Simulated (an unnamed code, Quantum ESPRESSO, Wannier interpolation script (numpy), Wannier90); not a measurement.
# PtRh: Hall conductivities by two programs, part 2 of 2

Aim: run one cell of PtRh through two programs and see how far the Hall conductivities agree.

unnamed code, and Quantum ESPRESSO with Wannier90; PBEsol, plane waves, spinors with spin–orbit coupling; Wannier interpolation.

So far. Step 4 (Berry-phase sums): On the meshes from coarse to fine the spin Hall component z:xy at 300 K reads 1407, 1296 and 1284 (hbar/e) S/cm. The last step changes it by under 1 %, so at the Fermi energy the sum has settled for this model. Step 5 (Self-consistent run, Quantum ESPRESSO): The run, held to time reversal, converged; its Fermi energy lies at 22.79 eV on this program's zero.

## 9. Sums over the zone

Level of this step: Wannier interpolation of PBEsol plane-wave DFT on spinors with spin-orbit coupling, PseudoDojo norm-conserving fully relativistic potentials; rigid bands, intrinsic parts (Wannier interpolation script (numpy)).

The same sums are made on Wannier90's model.

A script takes Wannier90's subspace and gauge as they are, with no iterations of its own, and reads the exact spin matrices. Pairs of states closer than 0.02 eV are damped in the spin and orbital sums (the key broadening serves the optics alone). Meshes are rounded to multiples of the Wannier mesh, and the results are averaged over the point group, which imposes its zeros and equalities. The key l_leaves_out drops the listed p shells from the orbital operator. 

File berry.in:

```
seed = w
model = wannier90
reduce_mesh = true
fermi_energy = 22.78805
temperature = 300
threads = 2
electrons = 19
meshes = 18 18 18  36 36 36  54 54 54
outer_window = 13.01 66.08
frozen_window = 13.01 25.79
l_leaves_out = 2 5  # p shells of the metals
broadening = 0.05
```

Run with:

```console
python berry.py berry.in
```

The program printed:

```text
Wannier interpolation of Berry-phase quantities

 bands 74, functions 36, k-points 216 (6 6 6), neighbours 8
 states in the outer window: 66 to 72; frozen: 20 to 24
 subspace: Omega_I = 28.1514 A^2 [...]; least singular value of the projections 1.26e-01; [...]; share on the trial orbitals 0.9935
 total spread 36.3941 A^2
   n      centre (A)                     spread (A^2)
   1   -0.5566    0.3516    7.0342     1.1405
   2   -0.5420    0.0795    6.2821     1.1711
   3   -0.1986    0.1527    6.0384     1.2032
   4   -0.3887    0.2251    7.2523     1.1131
   5    0.6041    0.3029    7.0277     1.1192
   6    0.6134    0.0129    6.3757     1.1119
[...]
sums are averaged over 24 operations of the point group (12 with time reversal)
 Fermi level of the model for 19 electrons at 300 K: 22.8054 eV (+17 meV from the typed one)
 model ready after 12 s

 anomalous Hall conductivity at the Fermi level (S/cm)
   mesh            T = 0: yz          zx          xy    |  T: yz          zx          xy       seconds   points summed
   18   18   18          0.0         0.0         0.0  |         0.0         0.0         0.0       8.4      5832
   36   36   36          0.0         0.0         0.0  |         0.0         0.0         0.0       9.6      6912
   54   54   54          0.0         0.0         0.0  |         0.0         0.0         0.0      25.4     18360
 mesh 18 18 18: spin Hall z:xy x:yz y:zx    1359.8    1901.8    1947.5; orbital    2719.9    2973.8    3084.6; Nernst   0.000   0.000   0.000
 mesh 36 36 36: spin Hall z:xy x:yz y:zx    1240.5    1887.1    1913.2; orbital    2712.7    2867.4    3113.4; Nernst   0.000   0.000   0.000
 mesh 54 54 54: spin Hall z:xy x:yz y:zx    1264.0    1854.2    1885.6; orbital    2705.8    2902.5    3125.1; Nernst   0.000   0.000   0.000
 largest part removed by the averaging on the shifted mesh 18 18 18 (noise of model and mesh): ahc 6, shc 67, ohc 70

 at the Fermi level, T = 300 K: states below 18.994, density of states 3.088 /eV a cell
[...]
plasma energies xx yy zz (eV):    7.171    7.171    7.416
[...]
spin Hall conductivity ((hbar/e) S/cm); rows current, columns field
   x       -18.3        0.0        0.0
             0.0       18.3     1854.2
             0.0    -1885.6        0.0
   y         0.0       18.3    -1854.2
            18.3        0.0        0.0
          1885.6        0.0        0.0
   z         0.0     1264.0        0.0
         -1264.0        0.0        0.0
             0.0        0.0        0.0
 orbital (atom-centred) Hall conductivity ((hbar/e) S/cm); rows current, columns field
   x       263.7        0.0        0.0
             0.0     -263.7     2902.5
             0.0    -3125.1        0.0
   y         0.0     -263.7    -2902.5
          -263.7        0.0        0.0
          3125.1        0.0        0.0
   z         0.0     2705.8        0.0
         -2705.8        0.0        0.0
             0.0        0.0        0.0
[...]
done after 56 s
```

The job ended after 56 s (2 threads of Arm Neoverse V2, shared host; peak memory 0.74 GiB).

The model follows the run's bands within 1.5 eV of the Fermi energy to 3.7 meV r.m.s. and 23 meV at worst, inside the 50 and 400 meV that were set as limits.

On the meshes from coarse to fine the spin Hall component z:xy at 300 K reads 1360, 1240 and 1264 (hbar/e) S/cm. The last step changes it by about 2 %, so at the Fermi energy the sum has settled for this model.

## 10. Side by side

Potentials: PAW in the unnamed code, norm-conserving in Quantum ESPRESSO. Cutoffs 420 and 1020.4 eV, self-consistent meshes 9×9×9 and 9×9×9, smearing 0.05 and 0.05 eV.

```
                                              quantity   unnamed  Quantum ESPRESSO
                spin Hall conductivity ((hbar/e) S/cm)      1284              1264
miss along the path near the Fermi energy, r.m.s. (eV)  0.002526            0.0037
```

The runs together, line y:zx. Table of spin Hall conductivity, y:zx by shift of the Fermi energy, zero at the neutral filling; values in (hbar/e) S/cm:

```
shift of the Fermi energy (eV)  unnamed  Quantum ESPRESSO
                         -1.50     360               361
                         -1.40     162               163
                         -1.35    66.3              61.2
                         -1.25    80.8              62.2
                         -1.20     139               126
                         -1.10     227               217
                         -1.00     346               341
                         -0.95     419               414
                         -0.85     583               577
                         -0.75     765               762
                         -0.70     851               842
                         -0.60    1045              1033
                         -0.55    1122              1116
                         -0.45    1169              1165
                         -0.35    1247              1238
                         -0.30    1251              1237
                         -0.20    1455              1429
                         -0.10    1718              1680
                         -0.05    1823              1790
                          0.00    1901              1886
                          0.05    1963              1960
                          0.10    1984              1978
                          0.20    1944              1938
                          0.30    1854              1844
                          0.35    1807              1802
                          0.45    1689              1690
                          0.55    1521              1594
                          0.60    1401              1470
                          0.70    1161              1157
                          0.75    1045              1031
                          0.85     915               900
                          0.95     774               766
                          1.00     680               668
                          1.10     583               572
                          1.20     534               521
                          1.25     515               500
                          1.35     476               459
                          1.40     459               440
                          1.50     429               411
```

## 11. Size in conductance quanta

The volume an atom is 14.56 Å³, and its cube root, d = 2.44 Å, serves as a length scale. One conductance quantum over that length gives (e²/h)/d = 3.874×10⁻⁵ S / 2.44×10⁻⁸ cm = 1588 S/cm. The computed 1264 (ħ/e) × S/cm is 0.80 of that. For a sample with a resistivity of 50 μΩ cm (σ = 2×10⁴ S/cm, a value assumed for the example) the spin Hall angle, θ = (2e/ħ) σ_s/σ, would be 2 × 1264/20000 = 13 %; authors who leave out the factor 2 quote half of that.

## 12. Outcome

```
spin Hall conductivity, unnamed          : 1284 (hbar/e) S/cm
spin Hall conductivity, Quantum ESPRESSO : 1264 (hbar/e) S/cm
```

What this shows: The spin Hall conductivities, 1284 and 1264, differ by 1.6 % of the larger. Along the transition series the intrinsic spin Hall conductivity tends to be negative up to about seven s and d electrons an atom and positive beyond, following the sign of L·S. This crystal has 9.5, and its sign follows the trend. Over the scan the two curves (y:zx) lie furthest apart at a shift of 0.55 eV (1521 against 1594), which is 3.7 % of the larger curve's peak. Both models are summed by one script on like meshes, so this tests the states and the Wannier functions, not the sum. The spin operators differ too: projected for the unnamed code, exact for Quantum ESPRESSO. postw90, at 0 K, on coarse meshes and at the typed Fermi energy, gives a spin Hall component z:xy of 1336 on 14×14×14; sums at 0 K on such meshes scatter, so these are rough checks. The orbital Hall values in the logs, 2850 and 2706, use the same shells but different trial orbitals. Only the intrinsic part is computed; wherever there are carriers, scattering adds side-jump and skew parts of either sign. The cell comes from a database of computed structures and need not be a phase that has been made.

[Logs and program files are shortened in this print: banners, set-up blocks, solver, clock and traceback lines can be left out without a mark of their own.]

[Logs are printed without paths, hosts, clocks, repeated set-up lines and the standing remarks that a program may print on its own settings, such as how far it seeks lower states.]

[Hosts, paths, dates, database ids (printed as entryN), source tags and the programs' standing remarks are cut or masked in the printed files.]

[Where a cell is said to come from a database of computed structures, the database is the Materials Project.]

[Lattice constants of own cells that a recipe calls measured were typed without a cited source.]

[This study's Quantum ESPRESSO runs used version 7.5.]
